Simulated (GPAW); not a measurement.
**Core-hole calculation of the O K edge in LiMoO2 (R-3m)**

What does one-electron theory with a core hole give for the O K edge of LiMoO2 (R-3m)?

Program: GPAW 26.7.0. Level of theory: X-ray absorption from dipole matrix elements to empty bands, plane-wave PAW LDA. Results are calculated unless marked as measured.

### Step 1. Starting point

The structure is trigonal, space group R-3m (No. 166). Conventional cell: a = 2.769 Å, b = 2.769 Å, c = 16.050 Å, α = 90.00°, β = 90.00°, γ = 120.00°. Nearest to Mo lie 6 O at 2.12 Å. Nearest to O lie 3 Li at 2.05 Å and 3 Mo at 2.12 Å. Nearest to Li lie 6 O at 2.05 Å. Farther neighbours and most contacts between anions are not listed.

As a file:

```
Mo O Li
1.0
     1.38464    0.79942    5.34983
    -1.38464    0.79942    5.34983
     0.00000   -1.59884    5.34983
Mo O Li
1 2 1
Direct
  0.00000 0.00000 0.00000
  0.75361 0.75361 0.75361
  0.24639 0.24639 0.24639
  0.50000 0.50000 0.50000
```

### Step 2. The field without a hole

A plain self-consistent run shows whether there is a gap, which decides the set-up of the core-hole run.

Contents of scf.py:

```python
import numpy as np
from ase import Atoms
from ase.parallel import parprint, paropen
from gpaw import GPAW, PW, FermiDirac, Mixer, MixerDif, setup_paths
from gpaw.test import gen
setup_paths.insert(0, '.')
gen('O', name='nch1s', xcname='LDA', corehole=(1, 0, 0), write_xml=True)
from gpaw.mpi import world
world.barrier()

atoms = Atoms('MoO2Li',
    cell=[[1.38463508, 0.79941944, 5.34983415],
     [-1.38463508, 0.79941944, 5.34983415],
     [0, -1.59883887, 5.34983415]],
    scaled_positions=[[0, 0, 0],
     [0.75360679, 0.75360679, 0.75360679],
     [0.24639321, 0.24639321, 0.24639321],
     [0.5, 0.5, 0.5]],
    pbc=True)
atoms.calc = calc = GPAW(legacy_gpaw=True, mode=PW(500, force_complex_dtype=True), xc='LDA', setups={1: 'nch1s'},
    kpts={'size': (10, 10, 10), 'gamma': True}, occupations=FermiDirac(0.05),
    charge=0, mixer=Mixer(0.1, 5, 50), maxiter=150,
    convergence={'density': 0.0001, 'eigenstates': 1e-6}, txt='scf.txt')
energy = atoms.get_potential_energy() + calc.get_reference_energy()
ef = calc.get_fermi_level()
out = dict(energy=energy, fermi=ef, forces=atoms.get_forces().tolist())
parprint(f'all-electron energy {energy:.4f} eV, Fermi level {ef:.4f} eV')
ev = np.array([[calc.get_eigenvalues(k, s) for k in range(len(calc.get_ibz_k_points()))] for s in range(calc.get_number_of_spins())])
out['homo'], out['lumo'], out['counts'] = ev[ev < ef].max(), ev[ev > ef].min(), sorted(set((ev < ef).sum((0, 2)).tolist()))
out['filled'] = (ev[:, 0] < ef).sum(1).tolist()
import json
with paropen('out.json', 'w') as f:
    json.dump(out, f)
```

Command:

```sh
$ OMP_NUM_THREADS=1 mpirun -n 4 gpaw python scf.py
```

Numbers of over 12 decimals in the logs are rounded to 6 here.

The program printed:

```text
Input parameters:
  convergence: {density: 0.0001,
                eigenstates: 1e-06}
  kpts: {gamma: True,
         size: (10, 10, 10)}
  maxiter: 150
  mixer: {backend: pulay,
          beta: 0.1,
          method: separate,
          nmaxold: 5,
          weight: 50}
  mode: {ecut: 500.0,
         force_complex_dtype: True,
         name: pw}
  occupations: {fixmagmom: False,
                name: fermi-dirac,
                width: 0.05}
  setups: {1: nch1s}

Initialize ...

[... PAW data sets ...]

Reference energy: -114275.237970  # eV

Spin-paired calculation

[... convergence settings ...]
Symmetries present (total): 2
  [... symmetry matrices ...]

1000 k-points: 10 x 10 x 10 Monkhorst-Pack grid + [1/20,1/20,1/20]
282 k-points in the irreducible part of the Brillouin zone
       k-points in crystal coordinates                weights
   0:     0.00000000    0.00000000    0.00000000          1/1000
   1:     0.00000000    0.00000000    0.10000000          2/1000
   2:     0.00000000    0.00000000    0.20000000          2/1000
   3:     0.00000000    0.00000000    0.30000000          2/1000
   4:     0.00000000    0.00000000    0.40000000          2/1000
   5:     0.00000000    0.00000000    0.50000000          1/1000
   6:     0.10000000   -0.10000000    0.00000000          2/1000
   7:     0.10000000   -0.10000000    0.10000000          4/1000
   8:     0.10000000   -0.10000000    0.20000000          4/1000
   9:     0.10000000   -0.10000000    0.30000000          4/1000
          ...
 281:     0.50000000    0.50000000    0.50000000          1/1000

Wave functions: Plane wave expansion
  Cutoff energy: 500.000 eV
  Number of coefficients (min, max): 872, 913
  Pulay-stress correction: 0.000000 eV/Ang^3 (de/decut=0.000000)
  Using FFTW library
  Wavefunction extrapolation:
    Improved wavefunction reuse through dual PAW basis

Occupation numbers: Fermi-Dirac:
  width: 0.0500  # eV

Eigensolver
   Davidson(niter=2)

Densities:
  Coarse grid: 30*30*30 grid
  Fine grid: 60*60*60 grid
  Total Charge: 0.000000

Density mixing:
  Method: separate
  Backend: pulay
  Linear mixing parameter: 0.1
  old densities: 5
  Width of damping distribution: 1.1
  Damping of long wavelength oscillations: 50

[... Hamiltonian set-up ...]
Number of atoms: 4
Number of atomic orbitals: 25
Number of bands in calculation: 21
Number of valence electrons: 27
Bands to converge: occupied

... initialized

Initializing position-dependent things.

Density initialized from atomic densities
Creating initial wave functions:
  21 bands from LCAO basis set

       O

       Li

       O

       Mo

Atomic positions and initial magnetic moments

Positions:
   0 Mo     0.000000    0.000000    0.000000    ( 0.0000,  0.0000,  0.0000)
   1 O     -0.000000    0.000000   12.095014    ( 0.0000,  0.0000,  0.0000)
   2 O      0.000000    0.000000    3.954488    ( 0.0000,  0.0000,  0.0000)
   3 Li     0.000000    0.000000    8.024751    ( 0.0000,  0.0000,  0.0000)

Unit cell:
           periodic     x           y           z      points  spacing
  1. axis:    yes    1.384635    0.799419    5.349834    30     0.0791
  2. axis:    yes   -1.384635    0.799419    5.349834    30     0.0791
  3. axis:    yes    0.000000   -1.598839    5.349834    30     0.0791

  Lengths:   5.583638   5.583638   5.583638
  Angles:   28.716119  28.716119  28.716119

Effective grid spacing dv^(1/3) = 0.1096

iter:   1   -38.652777
iter:   2   -35.722809   -0.89  -1.01
iter:   3   -33.749051   -0.48  -1.15
iter:   4   -33.843429   -2.03  -1.47
iter:   5   -33.639294   -1.47  -1.44
iter:   6   -33.623907   -3.14  -2.14
iter:   7   -33.607341   -2.62  -2.28
iter:   8   -33.605508   -4.13  -2.80
iter:   9   -33.605543c  -5.39  -3.20
iter:  10   -33.605496c  -5.35  -3.38
iter:  11   -33.605497c  -6.66c -4.14c

Converged after 11 iterations.

Dipole moment: (0.000000, -0.000000, 0.000000) |e|*Ang

Energy contributions relative to reference atoms: (reference = -114275.237970)

Kinetic:         +2.208003
Potential:       -6.991127
External:        +0.000000
XC:             -28.474225
Entropy (-ST):   -0.011176
Local:           -0.342560
SIC:             +0.000000
--------------------------
Free energy:    -33.611085
Extrapolated:   -33.605497

Showing only first 2 kpts
 Kpt  Band  Eigenvalues  Occupancy
  0    11      6.65369    2.00000
  0    12      7.71924    2.00000
  0    13      9.00876    1.99999
  0    14      9.00911    1.99999

  1    11      6.42833    2.00000
  1    12      7.84553    2.00000
  1    13      8.90573    2.00000
  1    14      9.28866    1.99853

Fermi level: 9.64926

No gap
No difference between direct/indirect transitions

Forces in eV/Ang:
  0 Mo    0.00000   -0.00000   -0.00000
  1 O     0.00000    0.00002   -0.75939
  2 O     0.00000   -0.00002    0.75939
  3 Li    0.00000    0.00000    0.00000
Scalar-relativistic atomic LDA calculation for O (Oxygen, Z=8)
Core hole in 1s state (1s occupation: 2.0)
300 radial gridpoints.
|------------------------------------------------|
|------------------------------------------------|
[... the atom generator's iteration count ...]

Energy contributions:
-------------------------
Kinetic:      +74.266897
XC:            -7.772280
Potential:   -141.018865
-------------------------
Total:        -74.524248

state      eigenvalue         ekin         rmax
-----------------------------------------------
1s^2.0 :   -18.772897    28.821965        0.130
2s^2.0 :    -0.872866     3.204810        0.874
2p^4.0 :    -0.337925     2.553337        0.813
-----------------------------------------------
(units: Bohr and Hartree)

Generating PAW setup
Kinetic energy of the core from tauc = 57.689706
Cutoffs:
rc(s)=1.300
rc(p)=1.130
rc(d)=1.170
rc(vbar)=1.300
rc(comp)=1.260
rc(nct)=1.300

Kinetic energy of the core states: 57.643930
Charge: 0.0
Core electrons: 2.0
Valence electrons: 6.0
Pseudo-core charge: 0.000776
Shape function alpha=6.299
Pseudo-electron charge 5.666261
state    eigenvalue         norm
--------------------------------
2s(2) :    -0.872866     1.079797
*s    :     0.127134
2p(4) :    -0.337925     0.876472
*p    :     0.662075
*d    :     0.000000
--------------------------------

Diagonalizing with gridspacing h=0.050

state   all-electron     PAW
-------------------------------
2s:      -0.872866    -0.873954
2p:      -0.337925    -0.341740
*d:                    0.050276
*f:                    0.077289
-------------------------------
all-electron energy -114308.8435 eV, Fermi level 9.6493 eV
```

Run time: 37 s. Hardware: 4 MPI ranks of Intel Xeon 6975P-C (Granite Rapids), shared host; peak memory 0.27 GiB; 2.4 min of CPU time.

The mesh shows no gap, so the system is treated as a metal and the core electron is put at the Fermi level (neutral cell).

### Step 3. Spectrum without a core hole, O atom 2

Without a hole the spectrum is the empty density of states of the right symmetry on the absorber, weighted by matrix elements. It needs only the small cell and serves as the baseline. The data set with a hole of occupation 0 only carries the core orbital.

The absorber has 3 Li at 2.05 Å and 3 Mo at 2.12 Å (distorted octahedral, site symmetry 3m).

Contents of xas.py:

```python
import numpy as np
from ase import Atoms
from ase.parallel import parprint, paropen
from gpaw import GPAW, PW, FermiDirac, Mixer, MixerDif, setup_paths
from gpaw.test import gen
setup_paths.insert(0, '.')
gen('O', name='nch1s', xcname='LDA', corehole=(1, 0, 0), write_xml=True)
from gpaw.mpi import world
world.barrier()

atoms = Atoms('MoO2Li',
    cell=[[1.38463508, 0.79941944, 5.34983415],
     [-1.38463508, 0.79941944, 5.34983415],
     [0, -1.59883887, 5.34983415]],
    scaled_positions=[[0, 0, 0],
     [0.75360679, 0.75360679, 0.75360679],
     [0.24639321, 0.24639321, 0.24639321],
     [0.5, 0.5, 0.5]],
    pbc=True)
atoms.calc = calc = GPAW(legacy_gpaw=True, mode=PW(500, force_complex_dtype=True), xc='LDA', setups={1: 'nch1s'},
    kpts={'size': (14, 14, 14), 'gamma': True}, occupations=FermiDirac(0.1),
    charge=0, mixer=Mixer(0.1, 5, 50), maxiter=150,
    convergence={'density': 0.0001, 'eigenstates': 1e-6}, txt='scf.txt')
energy = atoms.get_potential_energy() + calc.get_reference_energy()
ef = calc.get_fermi_level()
out = dict(energy=energy, fermi=ef, forces=atoms.get_forces().tolist())
parprint(f'all-electron energy {energy:.4f} eV, Fermi level {ef:.4f} eV')
ev = np.array([[calc.get_eigenvalues(k, s) for k in range(len(calc.get_ibz_k_points()))] for s in range(calc.get_number_of_spins())])
out['homo'], out['lumo'], out['counts'] = ev[ev < ef].max(), ev[ev > ef].min(), sorted(set((ev < ef).sum((0, 2)).tolist()))
out['filled'] = (ev[:, 0] < ef).sum(1).tolist()

from ase.units import Ha
from gpaw.xas import dipole_matrix_elements
nb = int(calc.get_number_of_electrons() / 2) + 30
top = nb
nscf = calc.fixed_density(kpts={'size': (9, 9, 9), 'gamma': True},
    convergence={'eigenstates': 1.0}, txt='nscf.txt')
nscf.diagonalize_full_hamiltonian(nbands=nb)
cell = atoms.cell.array
ops = [cell.T @ U.T @ np.linalg.inv(cell.T) for U in nscf.wfs.kd.symmetry.op_scc]
E = np.arange(-25, 34, 0.1)
fwhm = np.interp(E, [4, 25], [0.9, 3.5])
Y, X, zero, highest = 0, 0, 1e9, 1e9
for spin in range(nscf.get_number_of_spins()):
    wfs = nscf.wfs
    mine = wfs.bd.get_slice()  # this rank's bands
    A = dipole_matrix_elements(wfs.setups[1])
    eps = np.zeros((wfs.kd.nibzkpts, nb))
    d = np.zeros((3, A.shape[1], wfs.kd.nibzkpts, nb), complex)
    for kpt in wfs.kpt_u:
        if kpt.s == spin and 1 in kpt.P_ani:
            eps[kpt.k, mine] = kpt.eps_n * Ha
            d[:, :, kpt.k, mine] = (kpt.weight * wfs.nspins / 2) ** 0.5 * np.inner(A, kpt.P_ani[1])
    world.sum(eps)
    world.sum(d)
    T = np.einsum('amkn,bmkn->abkn', d, d.conj()).real
    T = sum(np.einsum('ai,ijkn,bj->abkn', R, T, R) for R in ops) / len(ops)
    empty = eps > ef
    zero, highest = min(zero, eps[empty].min()), min(highest, eps[:, top - 1].min())
    lines = [(eps, T, empty)] if spin == 0 else lines + [(eps, T, empty)]
for eps, T, empty in lines:
    f = np.einsum('aakn->akn', T).reshape(3, -1)
    x = eps.ravel() - zero
    w = np.interp(x, E, fwhm) / 2.35482
    g = np.exp(-0.5 * ((E[:, None] - x) / w) ** 2) / (w * (2 * np.pi) ** 0.5)
    Y = Y + (f * empty.ravel()) @ g.T
    X = X + (f * ~empty.ravel()) @ g.T
out.update(E=E.round(2).tolist(), xas=Y.tolist(), xes=X.tolist(), zero=zero, valid=highest - zero, nk=len(eps), nb=nb)
for i in range(0, len(E), 10):
    parprint(f'{E[i]:7.2f}', *(f'{v:10.3e}' for v in Y[:, i]))
import json
with paropen('out.json', 'w') as f:
    json.dump(out, f)
```

Command:

```sh
$ OMP_NUM_THREADS=1 mpirun -n 4 gpaw python xas.py
```

The program printed:

```text
Input parameters:
  convergence: {density: 0.0001,
                eigenstates: 1e-06}
  kpts: {gamma: True,
         size: (14, 14, 14)}
  maxiter: 150
  mixer: {backend: pulay,
          beta: 0.1,
          method: separate,
          nmaxold: 5,
          weight: 50}
  mode: {ecut: 500.0,
         force_complex_dtype: True,
         name: pw}
  occupations: {fixmagmom: False,
                name: fermi-dirac,
[...]
*p    :     0.662075
*d    :     0.000000
--------------------------------

Diagonalizing with gridspacing h=0.050

state   all-electron     PAW
-------------------------------
2s:      -0.872866    -0.873954
2p:      -0.337925    -0.341740
*d:                    0.050276
*f:                    0.077289
-------------------------------
all-electron energy -114308.8473 eV, Fermi level 9.5449 eV
[...]
32.00  9.635e-05  9.635e-05  7.699e-05
  33.00  9.975e-05  9.975e-05  6.978e-05
[key lines of the parts left out:]
Converged after 11 iterations.
Dipole moment: (0.000000, 0.000000, 0.000000) |e|*Ang
Free energy:    -33.627582
Fermi level: 9.54488
```

It took 2.7 min on 4 MPI ranks; peak memory 0.47 GiB; 11 min of CPU time.

The O K spectrum, O atom 2, no core hole (energy from the lowest empty level; intensity scaled to a mean of 1 over the first 20 eV; polarised curves are means over the symmetry-equivalent atoms):

```csv
E (eV),isotropic,ε ⊥ c,ε ∥ c
-2.00,0.00,0.00,0.00
-1.25,0.00,0.00,0.00
-0.50,0.07,0.07,0.08
0.25,0.51,0.55,0.44
1.00,0.54,0.59,0.45
1.75,0.45,0.58,0.17
2.50,1.87,2.39,0.83
3.25,3.03,3.13,2.84
4.00,1.54,1.01,2.58
4.75,0.19,0.13,0.31
5.50,0.23,0.27,0.15
6.25,0.50,0.59,0.31
7.00,0.64,0.71,0.51
7.75,0.59,0.56,0.64
8.50,0.81,0.56,1.30
9.25,1.48,0.87,2.70
10.00,1.77,1.10,3.13
10.75,1.53,1.18,2.22
11.50,1.23,1.24,1.21
12.25,1.23,1.44,0.81
13.00,1.51,1.82,0.89
13.75,1.58,1.94,0.86
14.50,1.32,1.68,0.62
15.25,0.98,1.26,0.41
16.00,0.72,0.91,0.34
16.75,0.60,0.73,0.33
17.50,0.55,0.66,0.33
18.25,0.51,0.61,0.31
19.00,0.44,0.52,0.29
19.75,0.36,0.41,0.27
20.50,0.31,0.32,0.29
21.25,0.30,0.26,0.37
22.00,0.33,0.25,0.50
22.75,0.40,0.27,0.65
23.50,0.47,0.31,0.78
24.25,0.52,0.36,0.85
25.00,0.56,0.40,0.87
25.75,0.58,0.43,0.89
26.50,0.60,0.46,0.90
27.25,0.62,0.48,0.91
28.00,0.64,0.51,0.88
28.75,0.67,0.58,0.85
29.50,0.73,0.68,0.82
30.25,0.81,0.80,0.83
31.00,0.89,0.92,0.84
31.75,0.95,1.01,0.84
```

Main maxima below 24 eV (height): 0.6 eV (0.67), 3.2 eV (3.04), 9.9 eV (1.78) and 13.5 eV (1.60). A K edge sees empty p states; the first features are O p mixed into the empty d states of the Mo neighbours, and the broad ones above probably into the cations' higher empty bands.

The same matrix elements for filled bands give the O K emission of O atom 2 (ground-state approximation; energy from the lowest empty level, largest value 1):

| E (eV) | emission |
| --- | --- |
| -24.00 | 0.00 |
| -23.25 | 0.00 |
| -22.50 | 0.00 |
| -21.75 | 0.00 |
| -21.00 | 0.00 |
| -20.25 | 0.00 |
| -19.50 | 0.00 |
| -18.75 | 0.01 |
| -18.00 | 0.00 |
| -17.25 | 0.00 |
| -16.50 | 0.00 |
| -15.75 | 0.00 |
| -15.00 | 0.00 |
| -14.25 | 0.00 |
| -13.50 | 0.00 |
| -12.75 | 0.00 |
| -12.00 | 0.00 |
| -11.25 | 0.00 |
| -10.50 | 0.00 |
| -9.75 | 0.00 |
| -9.00 | 0.00 |
| -8.25 | 0.10 |
| -7.50 | 0.44 |
| -6.75 | 0.63 |
| -6.00 | 0.72 |
| -5.25 | 0.88 |
| -4.50 | 0.99 |
| -3.75 | 0.66 |
| -3.00 | 0.20 |
| -2.25 | 0.14 |
| -1.50 | 0.17 |
| -0.75 | 0.17 |
| 0.00 | 0.06 |
| 0.75 | 0.00 |
| 1.50 | 0.00 |
| 2.25 | 0.00 |
| 3.00 | 0.00 |

Emission maxima: -4.6 eV (1.00).

### Step 4. Supercell without a hole, the energy reference

The photon energy needs a difference of total energies, so the cell and mesh of the coming hole run are first run without a hole.

Changes to scf.py since step 2:

```diff
@@ -10,13 +10,37 @@
 
-atoms = Atoms('MoO2Li',
-    cell=[[1.38463508, 0.79941944, 5.34983415],
-     [-1.38463508, 0.79941944, 5.34983415],
-     [0, -1.59883887, 5.34983415]],
+atoms = Atoms('Mo7O14Li7',
+    cell=[[4.15390524, -0.79941944, -5.34983415],
+     [-2.76927016, -3.19767774, -5.34983415],
+     [-1.38463508, 3.99709718, -5.34983415]],
     scaled_positions=[[0, 0, 0],
+     [0.14285714, 0.57142857, 0.28571429],
+     [0.57142857, 0.28571429, 0.14285714],
+     [0.28571429, 0.14285714, 0.57142857],
+     [0.71428571, 0.85714286, 0.42857143],
+     [0.42857143, 0.71428571, 0.85714286],
+     [0.85714286, 0.42857143, 0.71428571],
+     [0.24639321, 0.24639321, 0.24639321],
+     [0.38925035, 0.81782178, 0.5321075],
+     [0.81782178, 0.5321075, 0.38925035],
+     [0.5321075, 0.38925035, 0.81782178],
+     [0.96067892, 0.10353607, 0.67496464],
+     [0.67496464, 0.96067892, 0.10353607],
+     [0.10353607, 0.67496464, 0.96067892],
      [0.75360679, 0.75360679, 0.75360679],
-     [0.24639321, 0.24639321, 0.24639321],
-     [0.5, 0.5, 0.5]],
+     [0.89646393, 0.32503536, 0.03932108],
+     [0.32503536, 0.03932108, 0.89646393],
+     [0.03932108, 0.89646393, 0.32503536],
+     [0.4678925, 0.61074965, 0.18217822],
+     [0.18217822, 0.4678925, 0.61074965],
+     [0.61074965, 0.18217822, 0.4678925],
+     [0.5, 0.5, 0.5],
+     [0.64285714, 0.07142857, 0.78571429],
+     [0.07142857, 0.78571429, 0.64285714],
+     [0.78571429, 0.64285714, 0.07142857],
+     [0.21428571, 0.35714286, 0.92857143],
+     [0.92857143, 0.21428571, 0.35714286],
+     [0.35714286, 0.92857143, 0.21428571]],
     pbc=True)
-atoms.calc = calc = GPAW(legacy_gpaw=True, mode=PW(500, force_complex_dtype=True), xc='LDA', setups={1: 'nch1s'},
-    kpts={'size': (10, 10, 10), 'gamma': True}, occupations=FermiDirac(0.05),
+atoms.calc = calc = GPAW(legacy_gpaw=True, mode=PW(500, force_complex_dtype=True), xc='LDA', setups={7: 'nch1s'},
+    kpts={'size': (3, 3, 3), 'gamma': True}, occupations=FermiDirac(0.1),
     charge=0, mixer=Mixer(0.1, 5, 50), maxiter=150,
```

Command:

```sh
$ OMP_NUM_THREADS=1 mpirun -n 4 gpaw python scf.py
```

The program printed:

```text
Input parameters:
  convergence: {density: 0.0001,
                eigenstates: 1e-06}
  kpts: {gamma: True,
         size: (3, 3, 3)}
  maxiter: 150
  mixer: {backend: pulay,
          beta: 0.1,
          method: separate,
          nmaxold: 5,
          weight: 50}
  mode: {ecut: 500.0,
         force_complex_dtype: True,
         name: pw}
  occupations: {fixmagmom: False,
                name: fermi-dirac,
[...]
2s(2) :    -0.872866     1.079797
*s    :     0.127134
2p(4) :    -0.337925     0.876472
*p    :     0.662075
*d    :     0.000000
--------------------------------

Diagonalizing with gridspacing h=0.050

state   all-electron     PAW
-------------------------------
2s:      -0.872866    -0.873954
2p:      -0.337925    -0.341740
*d:                    0.050276
*f:                    0.077289
-------------------------------
all-electron energy -800161.7493 eV, Fermi level 9.4841 eV
[key lines of the parts left out:]
Converged after 17 iterations.
Dipole moment: (-0.000000, -0.000000, 0.000000) |e|*Ang
Free energy:   -235.258607
Fermi level: 9.48412
```

Run time: 71 s. Hardware: 4 MPI ranks; peak memory 0.48 GiB.

Reference energy: -800161.749 eV with the cores included.

[end of part 1 of 3]

[Banner, clock and machine lines of the logs are left out without a mark of their own.]

[Logs are printed without paths, hosts, clocks, repeated set-up lines and the standing remarks that a program may print on its own settings, such as how far it seeks lower states.]

[Hosts, paths, dates, database ids (printed as entryN), source tags and the programs' standing remarks are cut or masked in the printed files.]

[Lists of maxima count a maximum above −3 eV only where it reaches 4 % of the highest in the window and stands out from its surroundings by 2 % of it (1.5 % where it reaches 55 %); shoulders and weaker maxima are passed over, and of the rest the first, up to two pre-edge ones and the few strongest are named.]
